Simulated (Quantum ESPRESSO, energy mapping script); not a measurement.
# CrPdO2: J from the energies of magnetic orders

Wanted: the magnetic order of CrPdO2, its couplings and an estimate of its ordering temperature, by PBEsol+U (1.75 eV), QE, GBRV.

Program: Quantum ESPRESSO 7.5. Level of theory: PBEsol with U = 1.75 eV on Cr d, ortho-atomic projectors; plane waves, U on orthogonalised atomic orbitals unless named otherwise, collinear spin, no spin–orbit coupling. Results are calculated unless marked as measured.

### 1. Starting point

Symmetry: R-3m, No. 166, trigonal system. The conventional cell has a = 2.944 Å, b = 2.944 Å, c = 18.058 Å, α = 90.00°, β = 90.00°, γ = 120.00°. Cr has 6 O at 1.97 Å nearest. Pd has 2 O at 2.01 Å nearest. Nearest to O lie 3 Cr at 1.97 Å and 1 Pd at 2.01 Å. Farther neighbours and most contacts between anions are not listed.

The cell comes from a database of computed structures, and need not be the one that the compound takes in experiment.

A Hubbard U penalises fractional filling of the shell. It raises the cost of virtual hops to the neighbours, so couplings that rest on such hops usually weaken. These runs use Quantum ESPRESSO.

### 2. Run 1 (parallel; cell A, 8 atoms)

Each cell gets its own parallel run on the same mesh, so that most of the mesh error cancels in the differences.

The potential files are GBRV's for PBEsol; pw.x takes the functional from them.

Contents of pw.in:

```
&control
  calculation = 'scf'
  prefix = 'pw'
  outdir = './tmp/'
  pseudo_dir = './pseudo/'
  verbosity = 'low'
/
&system
  ibrav = 0
  nat = 8
  ntyp = 3
  ecutwfc = 45
  ecutrho = 360
  nbnd = 64
  occupations = 'smearing'
  smearing = 'fd'
  degauss = 0.00367493
  nspin = 2
  starting_magnetization(1) = 0.2143
/
&electrons
  conv_thr = 2.0e-08
  electron_maxstep = 120
  mixing_beta = 0.3
  mixing_mode = 'plain'
/
ATOMIC_SPECIES
  Cr 51.9961 Cr.upf
  Pd 106.4200 Pd.upf
  O 15.9990 O.upf
CELL_PARAMETERS angstrom
  -1.47205629 2.54967629 0.00000000
  -4.41616887 -2.54967629 0.00000000
  1.47205629 0.84989209 6.01939764
ATOMIC_POSITIONS crystal
  Cr 0.50000000 0.00000000 0.50000000
  Cr 0.00000000 0.50000000 0.50000000
  Pd 0.50000000 0.50000000 0.00000000
  Pd 0.00000000 0.00000000 0.00000000
  O 0.50000000 0.38867409 0.66602227
  O 0.00000000 0.88867409 0.66602227
  O 0.50000000 0.61132591 0.33397773
  O 0.00000000 0.11132591 0.33397773
K_POINTS automatic
  10 6 5 0 0 0
HUBBARD {ortho-atomic}
U Cr-3d 1.75
```

On the command line:

```bash
OMP_NUM_THREADS=1 mpirun -n 8 pw.x -nk 8 -in pw.in > pw.out
```

What it wrote:

```text
Program PWSCF v.7.5 starts
[...]
unit-cell volume          =     609.8445 (a.u.)^3
     number of atoms/cell      =            8
[...]
number of electrons       =        84.00
     number of Kohn-Sham states=           64
     kinetic-energy cutoff     =      45.0000  Ry
     charge density cutoff     =     360.0000  Ry
     scf convergence threshold =      2.0E-08
[...]
Exchange-correlation= SLA  PW   PSX  PSC
[...]
Hubbard projectors: ortho-atomic
     Hubbard parameters of DFT+U (Dudarev formulation) in eV:
[...]
atomic species   magnetization
[...]
4 Sym. Ops., with inversion, found
[...]
number of k points=    96  Fermi-Dirac smearing, width (Ry)=  0.0037
[...]
Number of occupied Hubbard levels =    6.8000
     Atomic wfc used for Hubbard projectors are orthogonalized
[...]
iteration #  1     ecut=    45.00 Ry     beta= 0.30
[...]
Number of occupied Hubbard levels =   15.9987
[...]
total energy              =    -845.81907800 Ry
     estimated scf accuracy    <      72.30616035 Ry
     total magnetization       =     3.85 Bohr mag/cell
     absolute magnetization    =     4.19 Bohr mag/cell
     iteration #  2     ecut=    45.00 Ry     beta= 0.30
[...]
total energy              =    -871.54258618 Ry
     estimated scf accuracy    <     147.85986252 Ry
     total magnetization       =     0.63 Bohr mag/cell
     absolute magnetization    =     0.70 Bohr mag/cell
     iteration #  3     ecut=    45.00 Ry     beta= 0.30
[...]
total energy              =    -878.67435970 Ry
     estimated scf accuracy    <      31.60701808 Ry
     total magnetization       =     0.00 Bohr mag/cell
     absolute magnetization    =     0.48 Bohr mag/cell
     iteration #  4     ecut=    45.00 Ry     beta= 0.30
[...]
total energy              =    -872.61453882 Ry
     estimated scf accuracy    <      21.95756481 Ry
     total magnetization       =     0.19 Bohr mag/cell
     absolute magnetization    =     1.11 Bohr mag/cell
     iteration #  5     ecut=    45.00 Ry     beta= 0.30
[...]
total energy              =    -873.17796295 Ry
     estimated scf accuracy    <      71.50370392 Ry
     total magnetization       =     1.52 Bohr mag/cell
     absolute magnetization    =     2.17 Bohr mag/cell
     iteration #  6     ecut=    45.00 Ry     beta= 0.30
[...]
total energy              =    -877.13170185 Ry
     estimated scf accuracy    <       1.74465004 Ry
     total magnetization       =     3.99 Bohr mag/cell
     absolute magnetization    =     4.38 Bohr mag/cell
     iteration #  7     ecut=    45.00 Ry     beta= 0.30
[...]
total energy              =    -876.92069659 Ry
     estimated scf accuracy    <       4.67888156 Ry
     total magnetization       =     3.53 Bohr mag/cell
     absolute magnetization    =     3.73 Bohr mag/cell
     iteration #  8     ecut=    45.00 Ry     beta= 0.30
[...]
total energy              =    -876.74141692 Ry
     estimated scf accuracy    <       1.68935974 Ry
     total magnetization       =     4.00 Bohr mag/cell
     absolute magnetization    =     4.41 Bohr mag/cell
     iteration #  9     ecut=    45.00 Ry     beta= 0.30
[...]
total energy              =    -877.02239468 Ry
     estimated scf accuracy    <       0.71981662 Ry
     total magnetization       =     5.62 Bohr mag/cell
     absolute magnetization    =     5.76 Bohr mag/cell
     iteration # 10     ecut=    45.00 Ry     beta= 0.30
[...]
total energy              =    -876.91915692 Ry
     estimated scf accuracy    <       0.78463590 Ry
     total magnetization       =     5.61 Bohr mag/cell
     absolute magnetization    =     5.75 Bohr mag/cell
[...]
total energy              =    -877.04296039 Ry
[...]
iteration # 26     ecut=    45.00 Ry     beta= 0.30
[...]
total energy              =    -877.04296144 Ry
     estimated scf accuracy    <       0.00000273 Ry
     total magnetization       =     5.84 Bohr mag/cell
     absolute magnetization    =     6.21 Bohr mag/cell
     iteration # 27     ecut=    45.00 Ry     beta= 0.30
[...]
total energy              =    -877.04296191 Ry
     estimated scf accuracy    <       0.00000044 Ry
     total magnetization       =     5.84 Bohr mag/cell
     absolute magnetization    =     6.21 Bohr mag/cell
     iteration # 28     ecut=    45.00 Ry     beta= 0.30
[...]
total energy              =    -877.04296205 Ry
     estimated scf accuracy    <       0.00000014 Ry
     total magnetization       =     5.84 Bohr mag/cell
     absolute magnetization    =     6.21 Bohr mag/cell
     iteration # 29     ecut=    45.00 Ry     beta= 0.30
[...]
total energy              =    -877.04296211 Ry
     estimated scf accuracy    <       0.00000003 Ry
     total magnetization       =     5.84 Bohr mag/cell
     absolute magnetization    =     6.21 Bohr mag/cell
     iteration # 30     ecut=    45.00 Ry     beta= 0.30
[...]
Magnetic moment per site  (integrated on atomic sphere of radius R)
     atom   1 (R=0.276)  charge= 10.8929  magn=  2.4134
     atom   2 (R=0.276)  charge= 10.8929  magn=  2.4135
     atom   3 (R=0.282)  charge= 11.9790  magn= -0.0063
     atom   4 (R=0.282)  charge= 11.9790  magn= -0.0063
     atom   5 (R=0.276)  charge=  5.4655  magn= -0.0198
     atom   6 (R=0.276)  charge=  5.4655  magn= -0.0198
     atom   7 (R=0.276)  charge=  5.4655  magn= -0.0198
     atom   8 (R=0.276)  charge=  5.4655  magn= -0.0198
     End of self-consistent calculation
     =================== HUBBARD OCCUPATIONS ===================
     ------------------------ ATOM    1 ------------------------
     Tr[ns(  1)] (up, down, total) =   3.58472  0.62846  4.21318
     Atomic magnetic moment for atom   1 =   2.95626
     SPIN  1
     eigenvalues:
       0.333  0.333  0.971  0.971  0.976
     eigenvectors (columns):
       0.000 -0.000 -0.000 -0.024 -1.000
       0.696 -0.402 -0.298 -0.515  0.013
       0.402  0.696  0.516 -0.298  0.007
       0.298  0.516 -0.696  0.402 -0.010
       0.515 -0.298  0.402  0.696 -0.016
     occupation matrix ns (before diag.):
       0.976 -0.000 -0.000 -0.000 -0.000
      -0.000  0.559 -0.000 -0.000 -0.305
      -0.000 -0.000  0.559 -0.305 -0.000
      -0.000 -0.000 -0.305  0.745  0.000
[...]
SPIN  2
     eigenvalues:
[...]
eigenvectors (columns):
[...]
occupation matrix ns (before diag.):
[...]
------------------------ ATOM    2 ------------------------
     Tr[ns(  2)] (up, down, total) =   3.58474  0.62843  4.21317
     Atomic magnetic moment for atom   2 =   2.95630
     SPIN  1
     eigenvalues:
[...]
eigenvectors (columns):
[...]
occupation matrix ns (before diag.):
[...]
SPIN  2
     eigenvalues:
[...]
eigenvectors (columns):
[...]
occupation matrix ns (before diag.):
       0.054  0.000  0.000 -0.000 -0.000
       0.000  0.160 -0.000 -0.000  0.070
       0.000 -0.000  0.160  0.070 -0.000
      -0.000 -0.000  0.070  0.127 -0.000
      -0.000  0.070 -0.000 -0.000  0.127
     Number of occupied Hubbard levels =    8.4263
     Number of k-points >= 100: set verbosity='high' to print the bands.
     the Fermi energy is    13.0809 ev
!    total energy              =    -877.04296213 Ry
     estimated scf accuracy    <          7.3E-09 Ry
     smearing contrib. (-TS)   =      -0.00098869 Ry
     internal energy E=F+TS    =    -877.04197344 Ry
     The total energy is F=E-TS. E is the sum of the following terms:
     one-electron contribution =    -319.18749764 Ry
     hartree contribution      =     211.33663376 Ry
     xc contribution           =    -135.70192770 Ry
     ewald contribution        =    -633.62375290 Ry
     Hubbard energy            =       0.13457104 Ry
     total magnetization       =     5.84 Bohr mag/cell
     absolute magnetization    =     6.21 Bohr mag/cell
     convergence has been achieved in  30 iterations
=------------------------------------------------------------------------------=
   JOB DONE.
=------------------------------------------------------------------------------=
```

Elapsed: 2.2 min, on 8 MPI ranks of INTEL XEON PLATINUM 8581C at 2.30GHz (Emerald Rapids), shared host; peak memory 1.7 GiB; 18 min of CPU time.

Spin moment in the sphere by atom:

```tsv
atom	spin moment in the sphere (μB)
Cr1	2.41
Cr2	2.41
Pd3	-0.01
Pd4	-0.01
O5	-0.02
O6	-0.02
O7	-0.02
O8	-0.02
```

The run ends ferromagnetic.

### 3. Compensated +− start in cell A (8 atoms)

This order reverses 4 of the 6 neighbours at 2.94 Å and 4 of the 6 neighbours at 5.10 Å, counted for an average magnetic atom.

pw.in, as its differences from that of step 2:

```diff
@@ -10,6 +10,6 @@
   nat = 8
-  ntyp = 3
+  ntyp = 4
   ecutwfc = 45
   ecutrho = 360
-  nbnd = 64
+  nbnd = 61
   occupations = 'smearing'
@@ -19,2 +19,3 @@
   starting_magnetization(1) = 0.2143
+  starting_magnetization(2) = -0.2143
 /
@@ -27,3 +28,4 @@
 ATOMIC_SPECIES
-  Cr 51.9961 Cr.upf
+  Cr1 51.9961 Cr.upf
+  Cr2 51.9961 Cr.upf
   Pd 106.4200 Pd.upf
@@ -35,4 +37,4 @@
 ATOMIC_POSITIONS crystal
-  Cr 0.50000000 0.00000000 0.50000000
-  Cr 0.00000000 0.50000000 0.50000000
+  Cr1 0.50000000 0.00000000 0.50000000
+  Cr2 0.00000000 0.50000000 0.50000000
   Pd 0.50000000 0.50000000 0.00000000
@@ -46,2 +48,3 @@
 HUBBARD {ortho-atomic}
-U Cr-3d 1.75
+U Cr1-3d 1.75
+U Cr2-3d 1.75
```

What it wrote:

```text
[banner, memory and clock lines left out]
Program PWSCF v.7.5 starts
[...]
unit-cell volume          =     609.8445 (a.u.)^3
     number of atoms/cell      =            8
[...]
number of electrons       =        84.00
     number of Kohn-Sham states=           61
     kinetic-energy cutoff     =      45.0000  Ry
     charge density cutoff     =     360.0000  Ry
     scf convergence threshold =      2.0E-08
[...]
Exchange-correlation= SLA  PW   PSX  PSC
[...]
Hubbard projectors: ortho-atomic
     Hubbard parameters of DFT+U (Dudarev formulation) in eV:
[...]
atomic species   magnetization
[...]
4 Sym. Ops., with inversion, found
[...]
number of k points=    96  Fermi-Dirac smearing, width (Ry)=  0.0037
[...]
Number of occupied Hubbard levels =    6.8000
     Atomic wfc used for Hubbard projectors are orthogonalized
[...]
iteration #  1     ecut=    45.00 Ry     beta= 0.30
[...]
Number of occupied Hubbard levels =   16.0307
[...]
total energy              =    -845.67130581 Ry
     estimated scf accuracy    <      72.60421129 Ry
     total magnetization       =     0.00 Bohr mag/cell
     absolute magnetization    =     4.07 Bohr mag/cell
     iteration #  2     ecut=    45.00 Ry     beta= 0.30
[...]
total energy              =    -871.55125844 Ry
     estimated scf accuracy    <     148.41372970 Ry
     total magnetization       =    -0.00 Bohr mag/cell
     absolute magnetization    =     0.41 Bohr mag/cell
     iteration #  3     ecut=    45.00 Ry     beta= 0.30
[...]
total energy              =    -878.71552226 Ry
     estimated scf accuracy    <      31.75020695 Ry
     total magnetization       =    -0.00 Bohr mag/cell
     absolute magnetization    =     0.38 Bohr mag/cell
[...]
total energy              =    -877.04555515 Ry
[...]
iteration # 26     ecut=    45.00 Ry     beta= 0.30
[...]
total energy              =    -877.04555526 Ry
     estimated scf accuracy    <       0.00000012 Ry
     total magnetization       =    -0.00 Bohr mag/cell
     absolute magnetization    =     6.12 Bohr mag/cell
     iteration # 27     ecut=    45.00 Ry     beta= 0.30
[...]
Magnetic moment per site  (integrated on atomic sphere of radius R)
     atom   1 (R=0.276)  charge= 10.8867  magn=  2.3675
     atom   2 (R=0.276)  charge= 10.8867  magn= -2.3674
     atom   3 (R=0.282)  charge= 11.9797  magn= -0.0123
[...]
atom   7 (R=0.276)  charge=  5.4654  magn=  0.0047
     atom   8 (R=0.276)  charge=  5.4654  magn= -0.0047
     End of self-consistent calculation
     =================== HUBBARD OCCUPATIONS ===================
     ------------------------ ATOM    1 ------------------------
     Tr[ns(  1)] (up, down, total) =   3.55855  0.65339  4.21195
     Atomic magnetic moment for atom   1 =   2.90516
     SPIN  1
     eigenvalues:
       0.320  0.332  0.966  0.968  0.972
     eigenvectors (columns):
      -0.000 -0.013  0.000 -0.988  0.151
      -0.396  0.692 -0.306 -0.088 -0.513
[...]
occupation matrix ns (before diag.):
[...]
SPIN  2
     eigenvalues:
[...]
eigenvectors (columns):
[...]
occupation matrix ns (before diag.):
[...]
------------------------ ATOM    2 ------------------------
     Tr[ns(  2)] (up, down, total) =   0.65343  3.55852  4.21195
     Atomic magnetic moment for atom   2 =  -2.90509
     SPIN  1
     eigenvalues:
[...]
eigenvectors (columns):
[...]
occupation matrix ns (before diag.):
[...]
SPIN  2
     eigenvalues:
[...]
eigenvectors (columns):
[...]
occupation matrix ns (before diag.):
[...]
0.003  0.002 -0.311  0.728  0.008
       0.005 -0.309  0.002  0.008  0.737
     Number of occupied Hubbard levels =    8.4239
     Number of k-points >= 100: set verbosity='high' to print the bands.
     the Fermi energy is    13.1058 ev
!    total energy              =    -877.04555530 Ry
     estimated scf accuracy    <       0.00000002 Ry
     smearing contrib. (-TS)   =      -0.00100755 Ry
     internal energy E=F+TS    =    -877.04454775 Ry
     The total energy is F=E-TS. E is the sum of the following terms:
     one-electron contribution =    -319.09341015 Ry
     hartree contribution      =     211.21275252 Ry
     xc contribution           =    -135.67761167 Ry
     ewald contribution        =    -633.62375290 Ry
     Hubbard energy            =       0.13747446 Ry
     total magnetization       =    -0.00 Bohr mag/cell
     absolute magnetization    =     6.13 Bohr mag/cell
     convergence has been achieved in  27 iterations
```

It took 2 min on 8 MPI ranks; peak memory 1.7 GiB; 16 min of CPU time.

Spin moment in the sphere by atom:

```tsv
atom	spin moment in the sphere (μB)
Cr1	2.37
Cr2	-2.37
Pd3	-0.01
Pd4	0.01
O5	0.00
O6	0.00
O7	0.00
O8	0.00
```

The run ends antiferromagnetic, 17.58 meV a magnetic atom below the parallel order of its cell (energies taken at zero occupation width, not the printed F).

### 4. Order 3: parallel, cell B of 12 atoms

A new cell needs its own zero of energy.

Contents of pw.in:

```
&control
  calculation = 'scf'
  prefix = 'pw'
  outdir = './tmp/'
  pseudo_dir = './pseudo/'
  verbosity = 'low'
/
&system
  ibrav = 0
  nat = 12
  ntyp = 3
  ecutwfc = 45
  ecutrho = 360
  nbnd = 94
  occupations = 'smearing'
  smearing = 'fd'
  degauss = 0.00367493
  nspin = 2
  starting_magnetization(1) = 0.2143
/
&electrons
  conv_thr = 3.0e-08
  electron_maxstep = 120
  mixing_beta = 0.3
  mixing_mode = 'plain'
/
ATOMIC_SPECIES
  Cr 51.9961 Cr.upf
  Pd 106.4200 Pd.upf
  O 15.9990 O.upf
CELL_PARAMETERS angstrom
  1.47205629 -2.54967629 0.00000000
  -1.47205629 -0.84989209 -6.01939764
  5.88822516 5.09935257 -0.00000000
ATOMIC_POSITIONS crystal
  Cr 0.83333333 0.50000000 0.66666667
  Cr 0.50000000 0.50000000 0.00000000
  Cr 0.16666667 0.50000000 0.33333333
  Pd 0.00000000 0.00000000 0.00000000
  Pd 0.66666667 0.00000000 0.33333333
  Pd 0.33333333 0.00000000 0.66666667
  O 0.70377530 0.33397773 0.40755061
  O 0.37044197 0.33397773 0.74088394
  O 0.03710864 0.33397773 0.07421727
  O 0.96289136 0.66602227 0.92578273
  O 0.62955803 0.66602227 0.25911606
  O 0.29622470 0.66602227 0.59244939
K_POINTS automatic
  10 5 10 0 0 0
HUBBARD {ortho-atomic}
U Cr-3d 1.75
```

What it wrote:

```text
[banner, memory and clock lines left out]
Program PWSCF v.7.5 starts
[...]
unit-cell volume          =     914.7667 (a.u.)^3
     number of atoms/cell      =           12
[...]
number of electrons       =       126.00
     number of Kohn-Sham states=           94
     kinetic-energy cutoff     =      45.0000  Ry
     charge density cutoff     =     360.0000  Ry
[...]
The total energy is F=E-TS. E is the sum of the following terms:
     one-electron contribution =    -478.78244622 Ry
     hartree contribution      =     317.00576664 Ry
     xc contribution           =    -203.55262300 Ry
     ewald contribution        =    -950.43562956 Ry
     Hubbard energy            =       0.20193403 Ry
     total magnetization       =     8.73 Bohr mag/cell
     absolute magnetization    =     9.30 Bohr mag/cell
     convergence has been achieved in  30 iterations
[key lines of the parts left out:]
!    total energy              =   -1315.56444826 Ry
the Fermi energy is    13.0868 ev
```

Run time: 8.4 min. Hardware: 8 MPI ranks; peak memory 3.6 GiB.

The run ends ferromagnetic. For each magnetic atom its energy differs from the parallel run of the first cell by -0.10 meV, an error that one common reference would have brought in.

### 5. Run 4 (uncompensated ++−; cell B, 12 atoms)

This order reverses 2.67 of the 6 neighbours at 2.94 Å and 4 of the 6 neighbours at 5.10 Å, counted for an average magnetic atom.

pw.in, as its differences from that of step 4:

```diff
@@ -10,6 +10,6 @@
   nat = 12
-  ntyp = 3
+  ntyp = 4
   ecutwfc = 45
   ecutrho = 360
-  nbnd = 94
+  nbnd = 90
   occupations = 'smearing'
@@ -19,2 +19,3 @@
   starting_magnetization(1) = 0.2143
+  starting_magnetization(2) = -0.2143
 /
@@ -27,3 +28,4 @@
 ATOMIC_SPECIES
-  Cr 51.9961 Cr.upf
+  Cr1 51.9961 Cr.upf
+  Cr2 51.9961 Cr.upf
   Pd 106.4200 Pd.upf
@@ -35,5 +37,5 @@
 ATOMIC_POSITIONS crystal
-  Cr 0.83333333 0.50000000 0.66666667
-  Cr 0.50000000 0.50000000 0.00000000
-  Cr 0.16666667 0.50000000 0.33333333
+  Cr1 0.83333333 0.50000000 0.66666667
+  Cr1 0.50000000 0.50000000 0.00000000
+  Cr2 0.16666667 0.50000000 0.33333333
   Pd 0.00000000 0.00000000 0.00000000
@@ -50,2 +52,3 @@
 HUBBARD {ortho-atomic}
-U Cr-3d 1.75
+U Cr1-3d 1.75
+U Cr2-3d 1.75
```

What it wrote:

```text
[banner, memory and clock lines left out]
Program PWSCF v.7.5 starts
[...]
unit-cell volume          =     914.7667 (a.u.)^3
     number of atoms/cell      =           12
[...]
number of electrons       =       126.00
     number of Kohn-Sham states=           90
     kinetic-energy cutoff     =      45.0000  Ry
     charge density cutoff     =     360.0000  Ry
[...]
The total energy is F=E-TS. E is the sum of the following terms:
     one-electron contribution =    -478.68656129 Ry
     hartree contribution      =     316.87853004 Ry
     xc contribution           =    -203.52705971 Ry
     ewald contribution        =    -950.43562956 Ry
     Hubbard energy            =       0.20509188 Ry
     total magnetization       =     2.91 Bohr mag/cell
     absolute magnetization    =     9.20 Bohr mag/cell
     convergence has been achieved in  25 iterations
[key lines of the parts left out:]
!    total energy              =   -1315.56717070 Ry
the Fermi energy is    13.1036 ev
```

It took 7.4 min on 8 MPI ranks; peak memory 3.6 GiB; 59 min of CPU time.

The run ends ferrimagnetic, 12.14 meV a magnetic atom below the parallel order of its cell (energies taken at zero occupation width, not the printed F).

[end of part 1 of 2]

[Logs and program files are shortened in this print: banners, set-up blocks, solver, clock and traceback lines can be left out without a mark of their own.]

[Logs are printed without paths, hosts, clocks, repeated set-up lines and the standing remarks that a program may print on its own settings, such as how far it seeks lower states.]

[Hosts, paths, dates, database ids (printed as entryN), source tags and the programs' standing remarks are cut or masked in the printed files.]

[Where a cell is said to come from a database of computed structures, the database is the Materials Project.]
